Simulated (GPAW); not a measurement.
C vacancy in HfC has these C sites:
A. atom 10: 6 Hf at 2.32 Å (octahedral), then 10 C at 3.29 Å and 4 Hf at 4.00 Å
B. atom 15: 6 Hf at 2.28 Å (octahedral), then 12 C at 3.29 Å and 8 Hf at 4.03 Å

Their C K edges were computed (GPAW, PBE, excited-electron core hole (neutral cell), 15-atom cell with 6.6 Å between holes, 4×4×4 k points, dipole transitions, Gaussian full width 0.9 eV up to 4 eV, rising linearly to 3.5 eV at 25 eV, without spin-orbit coupling) and are given in random order.

On one photon-energy scale, from the lowest onset; each scaled to a mean of 1 over its first 20 eV.

| E (eV) | spectrum 1 | spectrum 2 |
| --- | --- | --- |
| -2.0 | 0.00 | 0.00 |
| -1.5 | 0.00 | 0.00 |
| -1.0 | 0.00 | 0.00 |
| -0.5 | 0.04 | 0.05 |
| 0.0 | 0.19 | 0.33 |
| 0.5 | 0.21 | 0.67 |
| 1.0 | 0.32 | 0.76 |
| 1.5 | 0.58 | 0.78 |
| 2.0 | 0.76 | 0.87 |
| 2.5 | 1.24 | 0.90 |
| 3.0 | 1.51 | 0.96 |
| 3.5 | 1.78 | 1.42 |
| 4.0 | 1.67 | 1.52 |
| 4.5 | 1.78 | 1.63 |
| 5.0 | 1.75 | 1.77 |
| 5.5 | 1.62 | 1.44 |
| 6.0 | 1.87 | 1.04 |
| 6.5 | 2.22 | 0.85 |
| 7.0 | 1.89 | 0.91 |
| 7.5 | 1.22 | 1.05 |
| 8.0 | 0.76 | 1.21 |
| 8.5 | 0.53 | 1.44 |
| 9.0 | 0.48 | 1.72 |
| 9.5 | 0.54 | 1.94 |
| 10.0 | 0.75 | 2.05 |
| 10.5 | 1.12 | 2.01 |
| 11.0 | 1.42 | 1.80 |
| 11.5 | 1.47 | 1.54 |
| 12.0 | 1.34 | 1.32 |
| 12.5 | 1.20 | 1.13 |
| 13.0 | 1.11 | 0.95 |
| 13.5 | 1.03 | 0.79 |
| 14.0 | 0.95 | 0.68 |
| 14.5 | 0.89 | 0.62 |
| 15.0 | 0.86 | 0.57 |
| 15.5 | 0.81 | 0.54 |
| 16.0 | 0.73 | 0.52 |
| 16.5 | 0.60 | 0.49 |
| 17.0 | 0.46 | 0.43 |
| 17.5 | 0.37 | 0.34 |
| 18.0 | 0.35 | 0.26 |
| 18.5 | 0.38 | 0.20 |
| 19.0 | 0.43 | 0.18 |
| 19.5 | 0.47 | 0.20 |
| 20.0 | 0.49 | 0.23 |
| 20.5 | 0.47 | 0.28 |
| 21.0 | 0.44 | 0.33 |
| 21.5 | 0.39 | 0.39 |
| 22.0 | 0.35 | 0.44 |
| 22.5 | 0.31 | 0.49 |
| 23.0 | 0.28 | 0.54 |
| 23.5 | 0.27 | 0.59 |
| 24.0 | 0.28 | 0.64 |
| 24.5 | 0.31 | 0.67 |
| 25.0 | 0.37 | 0.70 |
| 25.5 | 0.47 | 0.74 |
| 26.0 | 0.59 | 0.79 |
| 26.5 | 0.73 | 0.86 |
| 27.0 | 0.89 | 0.94 |
| 27.5 | 1.02 | 1.03 |

The database entry behind the starting cell differs from later determinations by our own check (about 0.2 % long), so it need not match the best structure at ambient conditions.

**Question.** Which spectrum belongs to which site?

Spectrum 1 is B (onset at +0.12 eV, maxima 3.4 eV (1.79), 4.6 eV (1.80) and 6.4 eV (2.22) above its own zero). Spectrum 2 is A (onset at +0.00 eV, maxima 4.9 eV (1.78) and 10.1 eV (2.06) above its own zero).

Measured cost of the runs behind these results (GPAW, PBE, spin-polarised, Hf8C7, 15 atoms, k-mesh 3×3×3, cutoff 400 eV), all on 4 MPI ranks of Arm Neoverse V1, shared host:

| run | spectrum's k-mesh | empty bands | core hole | runs | wall time |
| --- | --- | --- | --- | --- | --- |
| SCF | – | – | – | 1 | 85 s |
| core-level spectrum | 4×4×4 | 136 | XCH | 2 | 3.1 to 4.7 min each |

[Hosts, paths, dates, database ids (printed as entryN), source tags and the programs' standing remarks are cut or masked in the printed files.]

[Lists of maxima count a maximum above −3 eV only where it reaches 4 % of the highest in the window and stands out from its surroundings by 2 % of it (1.5 % where it reaches 55 %); shoulders and weaker maxima are passed over, and of the rest the first, up to two pre-edge ones and the few strongest are named.]
